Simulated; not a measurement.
# DyB2C2: Hubbard U from linear response

Wanted: U for Dy in DyB2C2 without fitting to experiment, with its cost and its spread between recipes.

Calculated with an electronic-structure code; functionals named at each step; plane waves, U on orthogonalised atomic orbitals unless named otherwise, collinear spin, no spin–orbit coupling.

In doubt: a part-filled 4f shell, where there is one, can sit in one of many states, so energies may not be the lowest and differences between runs may mislead.

## (1) The structure

It takes space group P4/mbm (No. 127, tetragonal). Conventional cell: a = 5.342 Å, b = 5.342 Å, c = 3.542 Å, α = 90.00°, β = 90.00°, γ = 90.00°. Nearest to Dy lie 8 C at 2.67 Å and 8 B at 2.73 Å. B has 3 C at 1.52 to 1.60 Å and 1 B at 2.05 Å and 4 Dy at 2.73 Å nearest. C has 3 B at 1.52 to 1.60 Å and 1 C at 2.46 Å and 4 Dy at 2.67 Å nearest. Farther neighbours are not listed.

Open 4f shells have many stationary orbital fillings and no spin–orbit coupling acts here, so energy differences of a few meV can stem from the filling and not from the order.

## (2) The magnetic state

The response depends on the magnetic state, so a state is chosen first, with a typed U.

2 starts were run under PBE with U = 6.12 eV on Dy f, ortho-atomic projectors; the lowest per atom is taken, and its run is shown. Energies are taken at zero occupation width.

Input file input.yaml:

```yaml
crystal:
  lattice:
    - [5.342, 0.0, 0.0]
    - [0.0, 5.342, 0.0]
    - [0.0, 0.0, 3.542]
  atoms:
    - { symbol: Dy, position: [0.0, 0.0, 0.0], spin: 5.0 }
    - { symbol: Dy, position: [0.5, 0.5, 0.0], spin: -5.0 }
    - { symbol: B, position: [0.364, 0.864, 0.5] }
    - { symbol: B, position: [0.136, 0.364, 0.5] }
    - { symbol: B, position: [0.636, 0.136, 0.5] }
    - { symbol: B, position: [0.864, 0.636, 0.5] }
    - { symbol: C, position: [0.163, 0.663, 0.5] }
    - { symbol: C, position: [0.337, 0.163, 0.5] }
    - { symbol: C, position: [0.837, 0.337, 0.5] }
    - { symbol: C, position: [0.663, 0.837, 0.5] }
magnetization:
  spin_polarized: true
kpoints:
  mp_grid: { grid: [6, 6, 9] }
hamiltonian:
  xc: pbe
  hubbard:
    sites: [{ species: Dy, l: f, u_eff: 6.12 }]
    projectors: ortho-atomic
scf:
  occupations: { method: fermi_dirac, width: 0.1 }
output:
  eigenvalues: true
  write_density: true
  write_potential: true
  elf: true
  volumetric_format: npy
```

Started as:

```sh
> dft run input.yaml --threads 4 --pin off --max-ram 14336MiB --backend cpu --events-out ev --progress --plain --runs-dir out
```

Numbers of over 12 decimals in the logs are rounded to 6 here.

What it wrote:

```text
Engine: dft, aarch64-unknown-linux-gnu
Pseudopotentials: kind: paw
Pseudopotential: Dy, paw, valence charge 20, recommended cutoff 420 eV (normal), Dy.paw
Pseudopotential: B, paw, valence charge 3, recommended cutoff 420 eV (normal), B.paw
Pseudopotential: C, paw, valence charge 4, recommended cutoff 420 eV (normal), C.paw
Functional definition: PBE
  parameter kappa = 0.804
  parameter beta = 0.066725
  exchange = pbe_x(kappa = kappa, mu = beta*pi^2/3)
  correlation = pbe_c(beta = beta)
Crystal: 10 atoms, lattice volume = 101.078 Å³
Basis set: ecut = 420 eV, 1947 PW (Γ)
Bands: 53, of which v1, the nominal top of the filled ones, is band 34 counted from 1 (33 counted from 0)
Symmetry: 8 space group operations
Space group: P4/m (ITA 83), of the structure as read, at distance tolerance 4.7e-5 Å
Magnetic group: BNS 127.393 (UNI 1053), of the structure as read, at distance tolerance 4.7e-5 Å
k-points: 55 of 324
Non-local potential: Dy, projectors of the file, l = 0: 3, l = 1: 2, l = 2: 2, l = 3: 3
Non-local potential: B, projectors of the file, l = 0: 2, l = 1: 2, l = 2: 1
Non-local potential: C, projectors of the file, l = 0: 2, l = 1: 2, l = 2: 1
PAW form: soft (Blöchl's): semilocal exchange-correlation on the pseudo side does not see the compensation charge
PAW one-centre angular grid: Dy, 590 points (default); XC on 64 Gauss nodes
PAW one-centre angular grid: B, 110 points (default); XC on 64 Gauss nodes
PAW one-centre angular grid: C, 110 points (default); XC on 64 Gauss nodes
[...]
Spin contamination: 5.0212 ħ² per cell (⟨S²⟩ above its minimum at these occupations)
Per-site moments (μB) at R_I (Å): [(5.005655, 1.101889), (-5.005640, 1.101889), (-0.000138469, 0.626381), (0.000140636, 0.626381), (-0.000138469, 0.626381), (0.000140636, 0.626381), (0.000513115, 0.626381), (-0.000513633, 0.626381), (0.000513115, 0.626381), (-0.000513633, 0.626381)]
Free energy (F): -22841.072242 eV
Harris-Foulkes:  -22841.072242 eV  (|F-HF|=5.90e-9)
Internal energy: -22841.011747 eV  (E = F + TS)
E sigma→0 (E₀):  -22841.041995 eV
Entropy (-TS):   -0.060495 eV (-6.050 meV/atom)
Fermi energy:    14.059093 eV
--- Per-component energies (eV) ---
  E_band       = 99.571917
  E_kinetic    = 1321.927737
  E_local      = -7003.718528  (includes V_loc(G=0)·N_el)
  E_nonlocal   = 1646.909520
  E_hartree    = 2838.139839
  E_xc         = -702.952831
  E_vxc        = -832.487360  (∫ρ·V_xc dr)
  E_hubbard    = 0.463942  (on-site DFT+U / exact-exchange correction)
  E_vhub       = -54.499372  (the Hubbard potential's part of the band-sum identity)
  E_paw        = -14498.615563  (= ΣΔE_a)
  E_vpaw       = -654.842571  (= ΣTr[D̂ρ^β])
  E_aug_tail   = 0.000017  (compensation charges beyond the density's cutoff)
  E_ewald      = -6443.165880
  E_smearing   = -0.060495  (= −TS)
  E_closure    = 0.000000  (closes the sum)
  Σ components = -22841.072242   (vs F -22841.072242, Δ=0.00e0)
--- Band table (eV; the first three rows and the last of 200) ---
  k-point 0 ↑: bands = [... 30 lower, 11.9555, 11.9897, 12.1427, 13.0184, 14.7921, 15.0480, 15.2523, 15.6657, ... 15 higher]
  k-point 1 ↑: bands = [... 30 lower, 11.5272, 11.9244, 11.9545, 13.6052, 14.1661, 15.1510, 15.3662, 15.6589, ... 15 higher]
  k-point 2 ↑: bands = [... 30 lower, 11.5450, 11.8622, 11.8824, 12.9452, 14.8748, 15.1670, 15.2270, 15.7063, ... 15 higher]
  k-point 99 ↓: bands = [... 30 lower, 9.1768, 10.5307, 10.6855, 13.9310, 14.1814, 15.2089, 15.2378, 15.7489, ... 15 higher]
Occupation matrices written to <dir>
[key lines of the parts left out:]
SCF converged after 17 iterations (8 of them in the search for the orbital order of the open f shells)
Magnetization: 0.0001 μB (34.0000 up, 34.0000 down)
```

Run time: 72 s. Hardware: 4 threads of Arm Neoverse V2, shared host; peak memory 1.1 GiB; 4.6 min of CPU time.

In the SCF lines HF is the Harris–Foulkes energy and dr2 the Hartree energy of the density residual, in eV; the loop may stop once dr2 is under the threshold and the program's other checks hold. Hψ counts applications of the Hamiltonian.

```csv
start,atoms,final state,energy (meV an atom)
parallel ++,10,ferromagnetic,0.3
compensated +−,10,antiferromagnetic,0.0
```

Spin moment in the sphere by atom:

```csv
atom,spin moment in the sphere (μB)
Dy1,5.01
Dy2,-5.01
B3,0.00
B4,0.00
B5,0.00
B6,0.00
C7,0.00
C8,0.00
C9,0.00
C10,0.00
```

Spin density of the compensated +− start:

Spin density in the ab plane at fractional z = 0.500, with atoms of B and C within 0.2 Å of it.

Ten even steps from '_' (-5.73 × 1e-3 e/Å³) to '@' (5.80 × 1e-3 e/Å³), each cell a mean:
```
%%##**==::--========::::==**%%
##**++--::==++++++==..__--++**
++==--::--++**####%%==..::==++
--..__--**##****##@@%%==--::--
::::--##%%**++==++**##**++--::
====**@@%%++--::::--++****++==
==++**%%**--::....::==****++++
++++**##++--::....::==**##**++
====++##**==::::::--++%%%%++==
----==****++==----==##@@##==--
::::--==**%%##**++**##**::__..
==----::--%%%%######**--::::--
**++==..__==******++==::--==**
####++::__--==++++==----==**##
%%##**==::--========::--++##%%
```
Columns run along a (5.3 Å), rows up along b (5.3 Å). Atoms in or near the plane, at fractional coordinates: B at (0.36, 0.86), B at (0.14, 0.36), B at (0.64, 0.14), B at (0.86, 0.64), C at (0.16, 0.66), C at (0.34, 0.16), C at (0.84, 0.34), C at (0.66, 0.84).

## (3) PBE

A run without U, to see what the plain functional makes of this start.

input.yaml, as its differences from that of step 2:

```diff
@@ -6,4 +6,4 @@
   atoms:
-    - { symbol: Dy, position: [0.0, 0.0, 0.0], spin: 5.0 }
-    - { symbol: Dy, position: [0.5, 0.5, 0.0], spin: -5.0 }
+    - { symbol: Dy, position: [0.0, 0.0, 0.0], spin: 5.5 }
+    - { symbol: Dy, position: [0.5, 0.5, 0.0], spin: -5.5 }
     - { symbol: B, position: [0.364, 0.864, 0.5] }
@@ -22,5 +22,2 @@
   xc: pbe
-  hubbard:
-    sites: [{ species: Dy, l: f, u_eff: 6.12 }]
-    projectors: ortho-atomic
 scf:
@@ -29,5 +26 @@
   eigenvalues: true
-  write_density: true
-  write_potential: true
-  elf: true
-  volumetric_format: npy
```

What it wrote:

```text
Warning: where an SCF of this run starts from atoms to list the orders of its open shells, Dy (site 0, from 0) starts with 4.54 μB on its 4f shell and 0.54 μB on its 5d shell, in the place of the 5.50 μB that the deck gives it: its open shells can hold no more by Hund's first rule. To start from spheres of the given moment, type scf.initial_density.shell_occupations: []
[...]
Crystal: 10 atoms, lattice volume = 101.078 Å³
Basis set: ecut = 420 eV, 1947 PW (Γ)
Bands: 50, of which v1, the nominal top of the filled ones, is band 34 counted from 1 (33 counted from 0)
Symmetry: 8 space group operations
[...]
k-points: 55 of 324
[...]
Starting moments: Σ|m| = 11 μB on 2 of 10 sites
[...]
SCF iter   1: F=—  HF=-22844.777185 eV  |F-HF|=—  |Δ(HF+E_count)|=         —  Δρ=4.52e-2 (↑4.52e-2 ↓4.52e-2)  dr2=8.95e0  dr2_m=1.35e-1  M=-0.000 μB ∫|m|=9.308 μB  β_m=0.30  ethr=3.10e-3  ⟨swp⟩=6.0  Hψ=23468  notcnv=0  defer=104
[...]
SCF iter  25: F=-22842.526905 eV  HF=-22842.526905 eV  |F-HF|=1.13e-9  |Δ(HF+E_count)|=  4.58e-10  Δρ=8.31e-7 (↑8.31e-7 ↓5.59e-7)  dr2=9.51e-10  dr2_m=1.84e-10  M=-0.000 μB ∫|m|=9.429 μB  ethr=1.00e-12  ⟨swp⟩=10.3  Hψ=21855  notcnv=0
SCF 1 converged in 25 iterations: F = -22842.526905 eV  dr2 = 9.51e-10
[...]
Symmetry: 2 space group operations
k-points: 164 of 324
[...]
iteration 6: the lowest order of the open f orbitals that was found in this iteration's bands is taken; no other order was found there
[...]
SCF 2 converged in 30 iterations: F = -22842.647657 eV  dr2 = 4.11e-8
[...]
Starting moments: Σ|m| = 11 μB on 2 of 10 sites; this step starts from the density that it was given
[...]
an SCF along what the orbitals of the run's state read of its open shells (or to have them read: on a GPU, or by another smearing), with 6 of the crystal's symmetry operations given up (164 k-points in place of 55), reached no lower state that the run goes on to. This is no proof of a minimum
SCF converged after 30 iterations
Magnetization: -0.0001 μB (34.0000 up, 34.0000 down)
Absolute magnetization: 9.3741 μB (∫|ρ↑−ρ↓|, with the PAW one-centre terms)
[...]
Per-site moments (μB) at R_I (Å): [(4.626085, 1.101889), (-4.626163, 1.101889), (-1.4680588919738563e-6, 0.626381), (1.7761284547491804e-6, 0.626381), (-1.4680588919669464e-6, 0.626381), (1.7761284547347199e-6, 0.626381), (-7.535296118450016e-7, 0.626381), (2.223805352088934e-7, 0.626381), (-7.535296119936423e-7, 0.626381), (2.223805353299881e-7, 0.626381)]
Free energy (F): -22842.647657 eV
[...]
Internal energy: -22842.375460 eV  (E = F + TS)
E sigma→0 (E₀):  -22842.511559 eV
Entropy (-TS):   -0.272197 eV (-27.220 meV/atom)
Fermi energy:    13.639413 eV
[...]
--- Band table (eV; the first three rows and the last of 328) ---
  k-point 0 ↑: bands = [... 30 lower, 12.0069, 13.1984, 13.4335, 13.5412, 13.5908, 14.2532, 14.4256, 14.4902, ... 12 higher]
  k-point 1 ↑: bands = [... 30 lower, 11.8327, 13.3359, 13.3863, 13.5513, 13.9152, 14.0300, 14.4105, 14.4930, ... 12 higher]
  k-point 2 ↑: bands = [... 30 lower, 11.7724, 12.8361, 13.3641, 13.5245, 13.6550, 14.4039, 14.4683, 14.4737, ... 12 higher]
  k-point 163 ↓: bands = [... 30 lower, 11.0315, 13.3298, 13.4688, 13.5796, 14.0378, 14.2065, 14.3923, 14.4617, ... 12 higher]
```

It took 5.4 min on 4 threads; peak memory 4.3 GiB; 21 min of CPU time.

Numbers from this step:

```
magnetization  : 0 μB
final state    : antiferromagnetic
largest moment : 4.626 μB
```

## (4) Another input

The input is changed on purpose, to see how the run answers a poor choice.

input.yaml, as its differences from that of step 3:

```diff
@@ -18,2 +18,3 @@
   spin_polarized: true
+  initial_magnetization: 15
 kpoints:
@@ -24,2 +25,3 @@
   occupations: { method: fermi_dirac, width: 0.1 }
+  max_iter: 100
 output:
```

What it wrote:

```text
Warning: where an SCF of this run starts from atoms to list the orders of its open shells, Dy (site 0, from 0) starts with 4.54 μB on its 4f shell and 0.54 μB on its 5d shell, in the place of the 5.50 μB that the deck gives it: its open shells can hold no more by Hund's first rule. To start from spheres of the given moment, type scf.initial_density.shell_occupations: []
Warning: where an SCF of this run starts from atoms to list the orders of its open shells, Dy (site 1, from 0) starts with -4.54 μB on its 4f shell and -0.54 μB on its 5d shell, in the place of the -5.50 μB that the deck gives it: its open shells can hold no more by Hund's first rule. To start from spheres of the given moment, type scf.initial_density.shell_occupations: []
Warning: where an SCF of this run starts from atoms to list the orders of its open shells, B (sites 2, 3, 4, 5, from 0) starts with 1.00 μB on its 2p shell, in the place of the 1.88 μB that the deck gives it: its open shells can hold no more by Hund's first rule. To start from spheres of the given moment, type scf.initial_density.shell_occupations: []
Engine: dft, aarch64-unknown-linux-gnu
Pseudopotentials: kind: paw
Pseudopotential: Dy, paw, valence charge 20, recommended cutoff 420 eV (normal), Dy.paw
Pseudopotential: B, paw, valence charge 3, recommended cutoff 420 eV (normal), B.paw
Pseudopotential: C, paw, valence charge 4, recommended cutoff 420 eV (normal), C.paw
Functional definition: PBE
  parameter kappa = 0.804
  parameter beta = 0.066725
  exchange = pbe_x(kappa = kappa, mu = beta*pi^2/3)
  correlation = pbe_c(beta = beta)
Crystal: 10 atoms, lattice volume = 101.078 Å³
Basis set: ecut = 420 eV, 1947 PW (Γ)
[...]
SCF iter   5: F=—  HF=-22842.025622 eV  |F-HF|=—  |Δ(HF+E_count)|=    1.06e0  Δρ=3.69e-3 (↑3.69e-3 ↓3.24e-3)  dr2=3.85e-2  dr2_m=2.37e-3  M=-0.006 μB ∫|m|=9.521 μB  β_m=0.82  ethr=1.49e-3  ⟨swp⟩=3.1  Hψ=11942  notcnv=0  defer=967
SCF iter   6: F=—  HF=-22842.154198 eV  |F-HF|=—  |Δ(HF+E_count)|=   1.29e-1  Δρ=2.13e-3 (↑2.13e-3 ↓1.85e-3)  dr2=1.23e-2  dr2_m=3.55e-4  M=0.008 μB ∫|m|=9.507 μB  β_m=0.78  ethr=5.65e-5  ⟨swp⟩=2.2  Hψ=12378  notcnv=0  defer=954
SCF iter   7: F=—  HF=-22842.041469 eV  |F-HF|=—  |Δ(HF+E_count)|=   1.13e-1  Δρ=1.36e-3 (↑8.73e-4 ↓1.36e-3)  dr2=4.11e-3  dr2_m=1.95e-4  M=-0.002 μB ∫|m|=9.496 μB  β_m=0.79  ethr=1.81e-5  ⟨swp⟩=2.0  Hψ=11148  notcnv=0  defer=929
SCF iter   8: F=—  HF=-22842.009513 eV  |F-HF|=—  |Δ(HF+E_count)|=         —  Δρ=1.08e-2 (↑1.07e-2 ↓1.08e-2)  dr2=4.19e-2  dr2_m=5.38e-2  M=-0.000 μB ∫|m|=9.472 μB  β_m=0.79  ethr=6.04e-6  ⟨swp⟩=2.0  Hψ=8811  notcnv=0  defer=930
Mixer restart at iter 8: flushing history
[...]
SCF 1 converged in 28 iterations: F = -22842.526905 eV  dr2 = 1.79e-8
[...]
Symmetry: 4 space group operations
k-points: 100 of 324
[...]
spin=Collinear: Kerker preconditioning applied to the charge; magnetization (m = ρ↑ − ρ↓) channel mixes plain (no charge-response kernel on spin).
[...]
iteration 8: the lowest order of the open f orbitals that was found in this iteration's bands is taken; the next order that was found lies 13 meV over it there
[...]
SCF 2 converged in 33 iterations: F = -22842.644035 eV  dr2 = 6.93e-8
Symmetry: 2 space group operations
k-points: 164 of 324
[...]
Starting moments: Σ|m| = 26 μB on 10 of 10 sites; this step starts from the density that it was given
[...]
spin=Collinear: Kerker preconditioning applied to the charge; magnetization (m = ρ↑ − ρ↓) channel mixes plain (no charge-response kernel on spin).
[...]
```

It took 4.2 min on 4 threads; peak memory 4.5 GiB.

The run was stopped unfinished when the time set aside for it ran out, so what it printed is not taken as a result.

## (5) PBE, one cell

The cheapest recipe shifts the site in the one cell.

input.yaml, as its differences from that of step 4:

```diff
@@ -18,10 +18,11 @@
   spin_polarized: true
-  initial_magnetization: 15
 kpoints:
-  mp_grid: { grid: [6, 6, 9] }
+  mp_grid: { grid: [5, 5, 8] }
 hamiltonian:
   xc: pbe
+  hubbard:
+    sites: [{ species: Dy, l: f, u_eff: linear-response }]
+    projectors: ortho-atomic
 scf:
   occupations: { method: fermi_dirac, width: 0.1 }
-  max_iter: 100
 output:
```

What it wrote:

```text
[...]
davidson cushion auto → off  (block headroom 16 ≥ Hubbard manifold empty extent 5; pin scf.eigensolver.cushion to override)
LR-U cycle 1: input U_eff = [0.000, 0.000] eV
Crystal: 10 atoms, lattice volume = 101.078 Å³
Basis set: ecut = 420 eV, 1947 PW (Γ)
Bands: 50, of which v1, the nominal top of the filled ones, is band 34 counted from 1 (33 counted from 0)
Symmetry: 8 space group operations
[...]
k-points: 35 of 200
[...]
Starting moments: Σ|m| = 11 μB on 2 of 10 sites
[...]
SCF iter   9: F=—  HF=-22842.005737 eV  |F-HF|=—  |Δ(HF+E_count)|=   4.68e-1  Δρ=5.29e-2 (↑5.29e-2 ↓4.48e-2)  dr2=4.74e0  dr2_m=1.24e0  M=-1.074 μB ∫|m|=9.586 μB  β_m=0.30  ethr=2.42e-3  ⟨swp⟩=3.0  Hψ=7100  notcnv=0  defer=11
[...]
spin-set hold released at iteration 9 (site moments contracting): the magnetisation degrees of freedom join the quasi-Newton model from the next iteration; the mixer history was flushed
SCF iter  10: F=—  HF=-22849.345230 eV  |F-HF|=—  |Δ(HF+E_count)|=    7.34e0  Δρ=4.61e-1 (↑4.61e-1 ↓2.87e-1)  dr2=3.07e2  dr2_m=6.91e1  M=5.525 μB ∫|m|=7.389 μB  β_m=0.06  ethr=2.42e-3  ⟨swp⟩=4.9  Hψ=9722  notcnv=0  defer=4  recentre
[...]
SCF iter  58: F=-22842.517779 eV  HF=-22842.517779 eV  |F-HF|=3.64e-12  |Δ(HF+E_count)|=  3.64e-12  Δρ=6.10e-8 (↑6.10e-8 ↓2.89e-8)  dr2=4.36e-12  dr2_m=9.27e-13  M=0.000 μB ∫|m|=9.402 μB  ethr=1.00e-12  ⟨swp⟩=2.0  Hψ=6154  notcnv=0
SCF 1 converged in 58 iterations: F = -22842.517779 eV  dr2 = 4.36e-12
[...]
SCF 2 converged in 24 iterations: F = -22842.400320 eV  dr2 = 7.73e-12
[...]
SCF 3 converged in 23 iterations: F = -22842.635262 eV  dr2 = 7.13e-12
[...]
LR-U cycle 1: largest |computed − input| of the U and V asked for = 6.1759 eV
LR-U result after 1 cycle(s), on one cell, whose images are shifted too, at d_alpha = 0.0125 eV:
  orbit [0]: n₀ = 9.3977, χ₀ = -2.7647 eV⁻¹, χ = -0.1511 eV⁻¹, U = 6.176 eV, projected Ū = 6.176 eV over the magnetic orbit of site 0 (written back: yes)
[...]
Signs of the perturbation — the screened responses to the two lie 0.04 % off their mean on orbit [0]
[...]
SCF 4 converged in 35 iterations: F = -22840.685436 eV  dr2 = 1.68e-8
[...]
Symmetry: 2 space group operations
k-points: 101 of 200
[...]
spin=Collinear: Resta preconditioning applied to the charge; magnetization (m = ρ↑ − ρ↓) channel mixes plain (no charge-response kernel on spin).
[...]
SCF 5 converged in 9 iterations: F = -22841.067291 eV  dr2 = 2.80e-9
[...]
SCF 6 converged in 2 iterations: F = -22841.067291 eV  dr2 = 1.33e-9
[...]
SCF converged after 2 iterations
Stability not told: the SCF's own minimisation came to no verdict on its close; the lowest value that the minimisation read is 1.6e-3 (residual 3.9e-3): no lower mode is shown, and none is ruled out
Magnetization: -0.0000 μB (34.0000 up, 34.0000 down)
Absolute magnetization: 10.2629 μB (∫|ρ↑−ρ↓|, with the PAW one-centre terms)
[...]
Per-site moments (μB) at R_I (Å): [(5.011464, 1.101889), (-5.011465, 1.101889), (-4.8613061116347595e-8, 0.626381), (-1.2011268428191065e-7, 0.626381), (-4.8613061069032473e-8, 0.626381), (-1.2011268426642021e-7, 0.626381), (-4.07460695615991e-8, 0.626381), (2.2725950048277971e-7, 0.626381), (-4.074606932762988e-8, 0.626381), (2.272595005710661e-7, 0.626381)]
Free energy (F): -22841.067291 eV
[...]
Internal energy: -22841.013466 eV  (E = F + TS)
E sigma→0 (E₀):  -22841.040378 eV
Entropy (-TS):   -0.053825 eV (-5.383 meV/atom)
Fermi energy:    14.045550 eV
[...]
--- Band table (eV; the first three rows and the last of 202) ---
  k-point 0 ↑: bands = [... 30 lower, 11.9606, 12.0187, 12.1783, 13.0268, 14.9135, 15.0146, 15.2645, 15.5886, ... 12 higher]
  k-point 1 ↑: bands = [... 30 lower, 11.4458, 11.9228, 11.9726, 13.7330, 14.0541, 15.2497, 15.2540, 15.6036, ... 12 higher]
  k-point 2 ↑: bands = [... 30 lower, 11.6209, 11.8539, 11.8842, 12.6517, 15.1606, 15.1797, 15.2556, 15.5854, ... 12 higher]
  k-point 100 ↓: bands = [... 30 lower, 10.8250, 11.5688, 12.0018, 14.1813, 14.8402, 14.9443, 15.2080, 15.3095, ... 12 higher]
Occupation matrices written to <dir>
```

Elapsed: 6.3 min, on 4 threads; peak memory 3 GiB.

Site by site:

```csv
site,electrons,χ₀ (1/eV),χ (1/eV),U (eV)
Dy1,9.398,-2.765,-0.1511,6.18
Dy2,9.398,-2.765,-0.1511,6.18
```

For Dy1 the on-site elements alone give 1/χ₀ − 1/χ = 6.26 eV, the inverses of the full matrices 5.66 eV, and the program reports 6.18 eV, after an interpolation towards a dense mesh that it makes on unshifted meshes and on single cells of several shells. The state, moments and gap printed next belong to the closing SCF at this U.

This step gave:

* magnetization: 0 μB
* final state: antiferromagnetic
* largest moment: 5.011 μB

U on Dy is 6.18 eV. All images of the site are shifted together here, so the value is not converged.

The run warns that the state on which the response was measured is in doubt.

(Continued in part 2 of 2.)

[Logs and program files are shortened in this print: banners, set-up blocks, solver, clock and traceback lines can be left out without a mark of their own.]

[Logs are printed without paths, hosts, clocks, repeated set-up lines and the standing remarks that a program may print on its own settings, such as how far it seeks lower states.]

[Hosts, paths, dates, database ids (printed as entryN), source tags and the programs' standing remarks are cut or masked in the printed files.]

[Where a cell is said to come from a database of computed structures, the database is the Materials Project.]
